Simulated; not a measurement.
# Collinear magnetic orders of CeIn3

A self-consistent run ends on one state, which hangs on the start. Several orders of CeIn3 are therefore started and their energies compared.

Program: an electronic-structure code. Level of theory: PBE with U = 6 eV on Ce f; plane-wave spin-polarised DFT, collinear, default PAW files, self-consistent single point. Results are calculated unless marked as measured.

**What experiment says.**

For CeIn3, cubic AuCu3 type (literature value), “Study of low-energy magnetic excitations in single-crystalline CeIn3 by inelastic neutron scattering” (2003, arxiv:cond-mat/0302487) quotes earlier work: moment (staggered ordered moment per Ce) 0.5 μB [literature value cited in the introduction].

In doubt: a part-filled 4f shell, where there is one, can sit in one of many states, so energies may not be the lowest and differences between runs may mislead.

## 1. Starting point

Symmetry: Pm-3m, No. 221, cubic system. The conventional cell has a = 4.691 Å, b = 4.691 Å, c = 4.691 Å, α = 90.00°, β = 90.00°, γ = 90.00°. Ce has 12 In at 3.32 Å nearest. In has 4 Ce at 3.32 Å and 8 In at 3.32 Å nearest. Farther neighbours are not listed.

## 2. Start 1: ferro +

The density is converged from the given moments; the state reached depends on that start.

All moments start parallel, the simplest order.

input.yaml

```yaml
crystal:
  lattice:
    - [4.69074, 0.0, 0.0]
    - [0.0, 4.69074, 0.0]
    - [0.0, 0.0, 4.69074]
  atoms:
    - { symbol: Ce, position: [0.0, 0.0, 0.0], spin: 1.0 }
    - { symbol: In, position: [0.0, 0.5, 0.5] }
    - { symbol: In, position: [0.5, 0.0, 0.5] }
    - { symbol: In, position: [0.5, 0.5, 0.0] }
magnetization:
  spin_polarized: true
kpoints:
  mp_grid: { grid: [8, 8, 8] }
hamiltonian:
  xc: pbe
  hubbard: { sites: [{ species: Ce, l: f, u_eff: 6.0 }] }
scf:
  occupations: { method: fermi_dirac, width: 0.1 }
checkpoint:
  write: ground.run
  compress: false
  write_wavefunctions: false
  write_every: 100000
```

The run is started by

```console
$ dft run input.yaml --threads 2 --pin off --max-ram 5120MiB --backend cpu --events-out ev --progress --plain --runs-dir out
```

Numbers of over 12 decimals in the logs are rounded to 6 here.

Log:

```text
Ce: projections on atomic orbitals take those of the free atom [Kr 4d10] 4f1 5s2 5p6 5d1 6s2, of charge +0.00 (hamiltonian.pseudopotentials.projection_atoms); the dataset's partial waves leave at most 1.4e-5 of an orbital's norm unspanned inside its sphere
In: projections on atomic orbitals take those of the free atom [Kr] 4d10 5s2 5p1, of charge +0.00 (hamiltonian.pseudopotentials.projection_atoms); the dataset's partial waves leave at most 3.8e-6 of an orbital's norm unspanned inside its sphere
band count auto-derived: 36 (N_el = 51.0; filled up to band 26; 32 by the electrons, moments and atoms)
Engine: dft, aarch64-unknown-linux-gnu
Pseudopotentials: kind: paw
Pseudopotential: Ce, paw, valence charge 12, recommended cutoff 420 eV (normal), Ce.paw
Pseudopotential: In, paw, valence charge 13, recommended cutoff 420 eV (normal), In.paw
Functional definition: PBE
  parameter kappa = 0.804
  parameter beta = 0.066725
  exchange = pbe_x(kappa = kappa, mu = beta*pi^2/3)
  correlation = pbe_c(beta = beta)
Crystal: 4 atoms, lattice volume = 103.211 Å³
Basis set: ecut = 420 eV, 2007 PW (Γ)
Bands: 41, of which v1, the nominal top of the filled ones, is band 26 counted from 1 (25 counted from 0)
Symmetry: 48 space group operations
Space group: Pm-3m (ITA 221), of the structure as read, at distance tolerance 4.7e-5 Å
Magnetic group: BNS 221.92 (UNI 1594), of the structure as read, at distance tolerance 4.7e-5 Å
k-points: 35 of 512
Non-local potential: Ce, projectors of the file, l = 0: 3, l = 1: 2, l = 2: 2, l = 3: 3
Non-local potential: In, projectors of the file, l = 0: 2, l = 1: 2, l = 2: 2, l = 3: 2
PAW form: soft (Blöchl's): semilocal exchange-correlation on the pseudo side does not see the compensation charge
PAW one-centre angular grid: Ce, 590 points (default); XC on 64 Gauss nodes
PAW one-centre angular grid: In, 590 points (default); XC on 64 Gauss nodes
Initial density: superposition of atomic densities (chi_scale 0.1, normalization cell, long waves kept (reshape's long-wave potential 0.00 eV rms))
Initial wavefunctions: pseudopotential atomic-orbital guess
Functional: x = pbe(κ = 0.804, μ = 0.219515), c = pbe(β = 0.066725)
SCF iter   1: F=—  HF=-23371.929456 eV  |F-HF|=—  |Δ(HF+E_count)|=         —  Δρ=6.20e-2 (↑2.69e-2 ↓6.20e-2)  dr2=4.49e0  dr2_m=5.10e-1  M=1.014 μB ∫|m|=1.058 μB  β_m=0.30  ethr=3.10e-3  ⟨swp⟩=5.6  Hψ=12580  notcnv=0  defer=42
preconditioner: auto → Kerker (q_TF=auto, 2.426 Å⁻¹)  [metal: Δε(μ)=0.031 eV  Ē_g=14.358 eV  σ=0.100 eV  W_gap=0.08  n_scr=26 (ndim 8)  ℏωp=25.6 eV  f_vac=0.001  D(μ)=2.30/eV (n_scr^D=18)]
spin=Collinear: Kerker preconditioning applied to the charge; magnetization (m = ρ↑ − ρ↓) channel mixes plain (no charge-response kernel on spin).
SCF iter   2: F=—  HF=-23370.936344 eV  |F-HF|=—  |Δ(HF+E_count)|=   9.93e-1  Δρ=4.41e-2 (↑1.85e-2 ↓4.41e-2)  dr2=2.12e0  dr2_m=2.69e-1  M=1.018 μB ∫|m|=1.060 μB  β_m=0.61  ethr=3.10e-3  ⟨swp⟩=2.6  Hψ=4884  notcnv=0
SCF iter   3: F=—  HF=-23370.274934 eV  |F-HF|=—  |Δ(HF+E_count)|=   6.61e-1  Δρ=4.15e-3 (↑3.71e-3 ↓4.15e-3)  dr2=7.31e-2  dr2_m=2.37e-3  M=1.013 μB ∫|m|=1.060 μB  β_m=0.75  ethr=3.10e-3  ⟨swp⟩=3.1  Hψ=6411  notcnv=0  defer=1
SCF iter   4: F=—  HF=-23370.254751 eV  |F-HF|=—  |Δ(HF+E_count)|=   2.02e-2  Δρ=1.52e-3 (↑1.25e-3 ↓1.52e-3)  dr2=1.35e-2  dr2_m=8.99e-5  M=1.020 μB ∫|m|=1.060 μB  β_m=0.88  ethr=1.43e-4  ⟨swp⟩=2.1  Hψ=6212  notcnv=0
SCF iter   5: F=—  HF=-23370.251556 eV  |F-HF|=—  |Δ(HF+E_count)|=   3.19e-3  Δρ=3.05e-4 (↑3.05e-4 ↓3.00e-4)  dr2=1.16e-3  dr2_m=4.34e-7  M=1.026 μB ∫|m|=1.062 μB  β_m=0.92  ethr=2.64e-5  ⟨swp⟩=1.9  Hψ=3263  notcnv=0
SCF iter   6: F=—  HF=-23370.251765 eV  |F-HF|=—  |Δ(HF+E_count)|=   2.08e-4  Δρ=1.54e-4 (↑1.54e-4 ↓1.17e-4)  dr2=8.87e-5  dr2_m=1.00e-6  M=1.029 μB ∫|m|=1.063 μB  β_m=0.96  ethr=2.27e-6  ⟨swp⟩=2.0  Hψ=4860  notcnv=0
SCF iter   7: F=—  HF=-23370.251771 eV  |F-HF|=—  |Δ(HF+E_count)|=   6.59e-6  Δρ=3.23e-5 (↑3.23e-5 ↓3.03e-5)  dr2=5.05e-6  dr2_m=1.05e-8  M=1.030 μB ∫|m|=1.064 μB  β_m=0.98  ethr=1.74e-7  ⟨swp⟩=2.0  Hψ=4196  notcnv=0
Symmetry: 16 space group operations
k-points: 75 of 512
Initial density: handed on by an earlier stage of this run
SCF iter   1: F=—  HF=-23370.267082 eV  |F-HF|=—  |Δ(HF+E_count)|=         —  Δρ=1.30e-2 (↑1.30e-2 ↓5.69e-4)  dr2=3.45e-2  dr2_m=4.30e-2  M=1.019 μB ∫|m|=1.082 μB  ethr=1.96e-6  ⟨swp⟩=9.6  Hψ=38524  notcnv=0  defer=163
iteration 1: the SCF starts in the orbital order of the open f shells that the search before it chose, by its bands or by converging an SCF in each of two, with that order's moments; no other order was found more than 0.2 meV higher (one found slightly lower counts as degenerate)
preconditioner: auto → Kerker (q_TF=auto, 2.426 Å⁻¹)  [metal: Δε(μ)=0.042 eV  Ē_g=14.632 eV  σ=0.100 eV  W_gap=0.10  n_scr=26 (ndim 8)  ℏωp=25.6 eV  f_vac=0.001  D(μ)=1.60/eV (n_scr^D=6)]
spin=Collinear: Kerker preconditioning applied to the charge; magnetization (m = ρ↑ − ρ↓) channel mixes plain (no charge-response kernel on spin).
SCF iter   2: F=—  HF=-23370.272632 eV  |F-HF|=—  |Δ(HF+E_count)|=   5.55e-3  Δρ=7.76e-4 (↑3.81e-4 ↓7.76e-4)  dr2=7.94e-4  dr2_m=1.68e-4  M=1.019 μB ∫|m|=1.096 μB  β_m=0.30  ethr=1.96e-6  ⟨swp⟩=3.1  Hψ=18834  notcnv=1
SCF iter   3: F=—  HF=-23370.272638 eV  |F-HF|=—  |Δ(HF+E_count)|=   5.60e-6  Δρ=5.78e-4 (↑2.54e-4 ↓5.78e-4)  dr2=4.11e-4  dr2_m=9.30e-5  M=1.019 μB ∫|m|=1.097 μB  β_m=0.64  ethr=1.56e-6  ⟨swp⟩=1.5  Hψ=6233  notcnv=0
SCF iter   4: F=—  HF=-23370.272699 eV  |F-HF|=—  |Δ(HF+E_count)|=   6.14e-5  Δρ=8.03e-5 (↑3.40e-5 ↓8.03e-5)  dr2=1.06e-5  dr2_m=2.02e-6  M=1.019 μB ∫|m|=1.100 μB  β_m=0.79  ethr=8.06e-7  ⟨swp⟩=2.0  Hψ=10005  notcnv=0
SCF iter   5: F=—  HF=-23370.272702 eV  |F-HF|=—  |Δ(HF+E_count)|=   3.02e-6  Δρ=1.23e-5 (↑7.71e-6 ↓1.23e-5)  dr2=4.38e-7  dr2_m=2.16e-8  M=1.019 μB ∫|m|=1.101 μB  β_m=0.90  ethr=2.08e-8  ⟨swp⟩=2.0  Hψ=10039  notcnv=0
SCF iter   6: F=-23370.272702 eV  HF=-23370.272702 eV  |F-HF|=9.86e-9  |Δ(HF+E_count)|=   3.43e-8  Δρ=3.12e-6 (↑2.22e-6 ↓3.12e-6)  dr2=3.77e-8  dr2_m=1.20e-9  M=1.019 μB ∫|m|=1.101 μB  ethr=1.96e-10  ⟨swp⟩=5.2  Hψ=23928  notcnv=0
SCF 1 converged in 6 iterations: F = -23370.272702 eV  dr2 = 3.77e-8
  greatest PAW one-centre occupation: 0.981 electrons in one spin orbital (limit 2), on the In atom at site 3 (counted from 0), in its partial waves of l = 2
SCF converged after 13 iterations (7 of them in the search for the orbital order of the open f shells)
Magnetization: 1.0185 μB (26.0093 up, 24.9907 down)
Absolute magnetization: 1.0833 μB (∫|ρ↑−ρ↓|, with the PAW one-centre terms)
Spin contamination: 0.0751 ħ² per cell (⟨S²⟩ above its minimum at these occupations)
Per-site moments (μB) at R_I (Å): [(0.998837, 1.368202), (-0.000900697, 1.368202), (-0.00729575, 1.368202), (-0.000900697, 1.368202)]
Free energy (F): -23370.272702 eV
Harris-Foulkes:  -23370.272702 eV  (|F-HF|=9.86e-9)
Internal energy: -23370.217870 eV  (E = F + TS)
E sigma→0 (E₀):  -23370.245286 eV
Entropy (-TS):   -0.054832 eV (-13.708 meV/atom)
Fermi energy:    12.073320 eV
--- Per-component energies (eV) ---
  E_band       = -33.635747
  E_kinetic    = 1098.192376
  E_local      = -3504.260773  (includes V_loc(G=0)·N_el)
  E_nonlocal   = 1058.701005
  E_hartree    = 1366.068639
  E_xc         = -871.369339
  E_vxc        = -548.435943  (∫ρ·V_xc dr)
  E_hubbard    = 0.173595  (on-site DFT+U / exact-exchange correction)
  E_vhub       = -2.748157  (the Hubbard potential's part of the band-sum identity)
  E_paw        = -17939.116602  (= ΣΔE_a)
  E_vpaw       = -867.224838  (= ΣTr[D̂ρ^β])
  E_aug_tail   = 0.000077  (compensation charges beyond the density's cutoff)
  E_ewald      = -4578.606847
  E_smearing   = -0.054832  (= −TS)
  E_closure    = 0.000000  (closes the sum)
  Σ components = -23370.272702   (vs F -23370.272702, Δ=0.00e0)
--- Band table (eV; the first three rows and the last of 150) ---
  k-point 0 ↑: bands = [... 22 lower, 9.0200, 10.9238, 10.9238, 10.9259, 14.0679, 14.0679, 14.1299, 14.5912, ... 11 higher]
  k-point 1 ↑: bands = [... 22 lower, 9.1128, 10.8840, 10.8853, 11.3107, 13.7626, 13.8461, 13.8702, 14.0780, ... 11 higher]
  k-point 2 ↑: bands = [... 22 lower, 9.4009, 10.7527, 10.7611, 12.0775, 12.6472, 13.5375, 13.7128, 14.1028, ... 11 higher]
  k-point 74 ↓: bands = [... 22 lower, 8.5875, 10.5780, 10.5780, 10.5810, 15.2686, 15.4899, 15.5567, 15.7279, ... 11 higher]
Occupation matrices written to <dir>
```

Elapsed: 83 s, on 2 threads of Arm Neoverse N1, shared host; peak memory 0.74 GiB; 2.7 min of CPU time.

Reading the cycles: dr2 is the Hartree energy of the density residual (eV), the measure of convergence; HF is the Harris–Foulkes estimate of the energy, which meets the free energy F at convergence.

Site moment by atom:

```csv
atom,site moment (μB)
Ce1,0.999
In2,-0.001
In3,-0.007
In4,-0.001
```

The run ends ferromagnetic, with moments up to 0.999 μB.

## 3. Order 2, typed as antiferro q=(1/2,1/2,1/2) +−

Wavevectors q are in fractions of the reciprocal vectors of the first cell as typed.

Now an order with opposed moments, at the same cutoff and smearing.

To compare like with like, the orbital state of the lowest run so far is carried over.

The cell is doubled to 8 atoms to hold this order.

input.yaml

```yaml
crystal:
  lattice:
    - [9.38148, 0.0, 0.0]
    - [4.69074, 4.69074, 0.0]
    - [4.69074, 0.0, 4.69074]
  atoms:
    - { symbol: Ce, position: [0.0, 0.0, 0.0], spin: 1.0 }
    - { symbol: Ce, position: [0.5, 0.0, 0.0], spin: -1.0 }
    - { symbol: In, position: [0.5, 0.5, 0.5] }
    - { symbol: In, position: [0.0, 0.5, 0.5] }
    - { symbol: In, position: [0.0, 0.0, 0.5] }
    - { symbol: In, position: [0.5, 0.0, 0.5] }
    - { symbol: In, position: [0.0, 0.5, 0.0] }
    - { symbol: In, position: [0.5, 0.5, 0.0] }
magnetization:
  spin_polarized: true
kpoints:
  mp_grid: { grid: [4, 8, 8] }
hamiltonian:
  xc: pbe
  hubbard:
    occupation_matrices:
      a0_more:
        matrix:
          - [0.0029, 0.0, 0.0, -0.0001, 0.0, 0.0, 0.0]
          - [0.0, 0.0043, 0.0, 0.0, 0.0, 0.001, 0.0]
          - [0.0, 0.0, 0.6179, 0.0, 0.0, 0.0, -0.4763]
          - [-0.0001, 0.0, 0.0, 0.005, 0.0, 0.0, 0.0]
          - [0.0, 0.0, 0.0, 0.0, 0.003, 0.0, 0.0]
          - [0.0, 0.001, 0.0, 0.0, 0.0, 0.0036, 0.0]
          - [0.0, 0.0, -0.4763, 0.0, 0.0, 0.0, 0.3719]
      a0_less:
        matrix:
          - [0.0026, 0.0, 0.0, 0.0, 0.0, 0.0, 0.0]
          - [0.0, 0.0037, 0.0, 0.0, 0.0, 0.0008, 0.0]
          - [0.0, 0.0, 0.0033, 0.0, 0.0, 0.0, -0.0004]
          - [0.0, 0.0, 0.0, 0.0044, 0.0, 0.0, 0.0]
          - [0.0, 0.0, 0.0, 0.0, 0.0028, 0.0, 0.0]
          - [0.0, 0.0008, 0.0, 0.0, 0.0, 0.0033, 0.0]
          - [0.0, 0.0, -0.0004, 0.0, 0.0, 0.0, 0.0031]
    sites:
      - { site: 0, l: f, u_eff: 6.0, starting_ns: [{ spin: up, occupation_matrix: a0_more }, { spin: down, occupation_matrix: a0_less }] }
      - { site: 1, l: f, u_eff: 6.0, starting_ns: [{ spin: up, occupation_matrix: a0_less }, { spin: down, occupation_matrix: a0_more }] }
scf:
  occupations: { method: fermi_dirac, width: 0.1 }
  lower_state_search: "off"
checkpoint:
  write: ground.run
  compress: false
  write_wavefunctions: false
  write_every: 100000
```

Log:

```text
Warning: crystal.symmetry: narrowed to the stabiliser of the occupation matrices — unitary ops 48 → 8, anti-unitary 48 → 8; lowered by the specified shells (site 0, l: f), (site 1, l: f); largest admitted image defect 2.2e-16, smallest excluded 7.5e-5 — at a rounding scale rather than a splitting's, so precision (not physics) most likely lowered the group: (i) a fixed point transcribed at too few decimals — re-emit the block at full precision (to 7 decimals or more, rounded to nearest) from a symmetrised source (a converged report's `n_mat` / `n_mat_spinor`) (of a frozen-density pass: in the run whose state it reads); [rest of the remark cut]
[...]
band count auto-derived: 70, from the close of a first SCF at 63 (N_el = 102.0; filled up to band 51; 63 by the electrons, moments and atoms)
[...]
Crystal: 8 atoms, lattice volume = 206.421 Å³
Basis set: ecut = 420 eV, 4015 PW (Γ)
Bands: 63, of which v1, the nominal top of the filled ones, is band 51 counted from 1 (50 counted from 0)
Symmetry: 8 space group operations
k-points: 63 of 256
[...]
Starting moments: Σ|m| = 2 μB on 2 of 8 sites
[...]
SCF iter   1: F=—  HF=-46743.091784 eV  |F-HF|=—  |Δ(HF+E_count)|=         —  Δρ=5.10e-2 (↑5.10e-2 ↓5.10e-2)  dr2=9.77e0  dr2_m=6.51e-1  M=0.000 μB ∫|m|=1.716 μB  β_m=1.00  ethr=3.10e-3  ⟨swp⟩=9.7  Hψ=16395  notcnv=0  defer=8
[...]
SCF iter   5: F=—  HF=-46740.499799 eV  |F-HF|=—  |Δ(HF+E_count)|=   3.03e-2  Δρ=2.04e-3 (↑2.04e-3 ↓2.04e-3)  dr2=1.83e-2  dr2_m=1.66e-4  M=0.000 μB ∫|m|=2.204 μB  β_m=0.30  ethr=1.10e-4  ⟨swp⟩=4.4  Hψ=8923  notcnv=0  defer=61
[...]
spin-set hold released at iteration 5 (site moments contracting): the magnetisation degrees of freedom join the quasi-Newton model from the next iteration; the mixer history was flushed
SCF iter   6: F=—  HF=-46740.522341 eV  |F-HF|=—  |Δ(HF+E_count)|=   2.25e-2  Δρ=1.47e-3 (↑1.47e-3 ↓1.47e-3)  dr2=1.09e-2  dr2_m=5.17e-5  M=0.000 μB ∫|m|=2.202 μB  β_m=0.65  ethr=1.79e-5  ⟨swp⟩=2.5  Hψ=4398  notcnv=0  defer=57
[...]
SCF iter  11: F=-46740.544559 eV  HF=-46740.544559 eV  |F-HF|=5.93e-9  |Δ(HF+E_count)|=   2.68e-8  Δρ=1.39e-6 (↑1.39e-6 ↓1.39e-6)  dr2=2.07e-8  dr2_m=9.21e-11  M=0.000 μB ∫|m|=2.196 μB  ethr=9.80e-11  ⟨swp⟩=17.2  Hψ=21737  notcnv=0
SCF 1, on 63 bands, converged in 11 iterations: F = -46740.544559 eV; the run's SCF on all bands comes behind
[...]
The result of the SCF on 63 bands, without forces or a stress, told ahead of the SCF on all bands, whose result is the run's:
SCF converged after 11 iterations
Magnetization: 0.0000 μB (51.0000 up, 51.0000 down)
Absolute magnetization: 2.1655 μB (∫|ρ↑−ρ↓|, with the PAW one-centre terms)
[...]
Per-site moments (μB) at R_I (Å): [(1.002910, 1.368202), (-1.002910, 1.368202), (1.2506152109596738e-17, 1.368202), (-1.2506152109596738e-17, 1.368202), (1.643343012374813e-16, 1.368202), (-1.643343012374813e-16, 1.368202), (1.6049633327681765e-16, 1.368202), (-1.6049633327681765e-16, 1.368202)]
Free energy (F): -46740.544559 eV
[...]
Internal energy: -46740.435338 eV  (E = F + TS)
E sigma→0 (E₀):  -46740.489949 eV
Entropy (-TS):   -0.109221 eV (-13.653 meV/atom)
Fermi energy:    12.072971 eV
[...]
--- Specified on-site occupations, and those of the state reported ---
  electrons in the specified blocks: 2.0636 specified, 2.0636 found
  site 1 (l=f) ↓: largest change of an orbital's occupation 0.0002; electrons 1.0086 specified, 1.0091 found; spectral distance 0.0002
  site 0 (l=f) ↑: largest change of an orbital's occupation 0.0002; electrons 1.0086 specified, 1.0091 found; spectral distance 0.0002
[...]
--- Band table (eV; the first three rows and the last of 126) ---
  k-point 0 ↑: bands = [... 47 lower, 10.5593, 10.5593, 10.9327, 10.9327, 10.9330, 14.1353, 14.1869, 14.1869, ... 8 higher]
  k-point 1 ↑: bands = [... 47 lower, 10.6654, 10.6658, 10.8930, 10.8977, 11.3276, 13.7787, 13.8860, 13.9114, ... 8 higher]
  k-point 2 ↑: bands = [... 47 lower, 10.7637, 10.7717, 10.9599, 10.9763, 12.1049, 12.6647, 13.5547, 13.6927, ... 8 higher]
  k-point 62 ↓: bands = [... 47 lower, 10.9012, 11.0016, 12.1737, 12.2326, 12.7313, 12.8620, 13.0456, 13.1144, ... 8 higher]
Bands: 70, of which v1, the nominal top of the filled ones, is band 51 counted from 1 (50 counted from 0)
[...]
Starting moments: Σ|m| = 2 μB on 2 of 8 sites; this step starts from the density that it was given
iter 1 solved again at ethr=1.09e-8 eV; its pass at ethr=3.10e-3 eV (dr2=1.11e-5 eV) is discarded
[...]
SCF iter   2: F=-46740.544559 eV  HF=-46740.544559 eV  |F-HF|=2.16e-9  |Δ(HF+E_count)|=   6.81e-9  Δρ=1.12e-6 (↑1.12e-6 ↓1.12e-6)  dr2=1.32e-8  dr2_m=4.36e-11  M=0.000 μB ∫|m|=2.196 μB  ethr=2.01e-11  ⟨swp⟩=8.3  Hψ=16885  notcnv=0
SCF 2 converged in 2 iterations: F = -46740.544559 eV  dr2 = 1.32e-8
SCF converged after 13 iterations (11 of them on 63 bands)
Magnetization: 0.0000 μB (51.0000 up, 51.0000 down)
Absolute magnetization: 2.1655 μB (∫|ρ↑−ρ↓|, with the PAW one-centre terms)
[...]
Per-site moments (μB) at R_I (Å): [(1.002910, 1.368202), (-1.002910, 1.368202), (1.8977027966509408e-16, 1.368202), (-1.8977027966509408e-16, 1.368202), (6.652215531161124e-17, 1.368202), (-6.652215531161124e-17, 1.368202), (2.4478788438148785e-16, 1.368202), (-2.4478788438148785e-16, 1.368202)]
Free energy (F): -46740.544559 eV
[...]
Internal energy: -46740.435338 eV  (E = F + TS)
E sigma→0 (E₀):  -46740.489949 eV
Entropy (-TS):   -0.109221 eV (-13.653 meV/atom)
Fermi energy:    12.072976 eV
[...]
--- Specified on-site occupations, and those of the state reported ---
  electrons in the specified blocks: 2.0636 specified, 2.0636 found
[...]
--- Band table (eV; the first three rows and the last of 126) ---
  k-point 0 ↑: bands = [... 47 lower, 10.5593, 10.5593, 10.9327, 10.9327, 10.9330, 14.1353, 14.1869, 14.1870, ... 15 higher]
  k-point 1 ↑: bands = [... 47 lower, 10.6654, 10.6658, 10.8930, 10.8977, 11.3276, 13.7787, 13.8860, 13.9114, ... 15 higher]
  k-point 2 ↑: bands = [... 47 lower, 10.7637, 10.7717, 10.9599, 10.9763, 12.1049, 12.6647, 13.5548, 13.6927, ... 15 higher]
  k-point 62 ↓: bands = [... 47 lower, 10.9012, 11.0016, 12.1737, 12.2326, 12.7313, 12.8620, 13.0456, 13.1144, ... 15 higher]
Occupation matrices written to <dir>
```

The job ended after 2.8 min (2 threads; peak memory 1.7 GiB).

Site moment by atom:

```csv
atom,site moment (μB)
Ce1,1.00
Ce2,-1.00
In3,0.00
In4,0.00
In5,0.00
In6,0.00
In7,0.00
In8,0.00
```

The run ends antiferromagnetic, with moments up to 1.00 μB, 0.106 meV an atom above the first run in free energy.

[end of part 1 of 2]

[Logs and program files are shortened in this print: banners, set-up blocks, solver, clock and traceback lines can be left out without a mark of their own.]

[Logs are printed without paths, hosts, clocks, repeated set-up lines and the standing remarks that a program may print on its own settings, such as how far it seeks lower states.]

[Hosts, paths, dates, database ids (printed as entryN), source tags and the programs' standing remarks are cut or masked in the printed files.]

[Where a cell is said to come from a database of computed structures, the database is the Materials Project.]
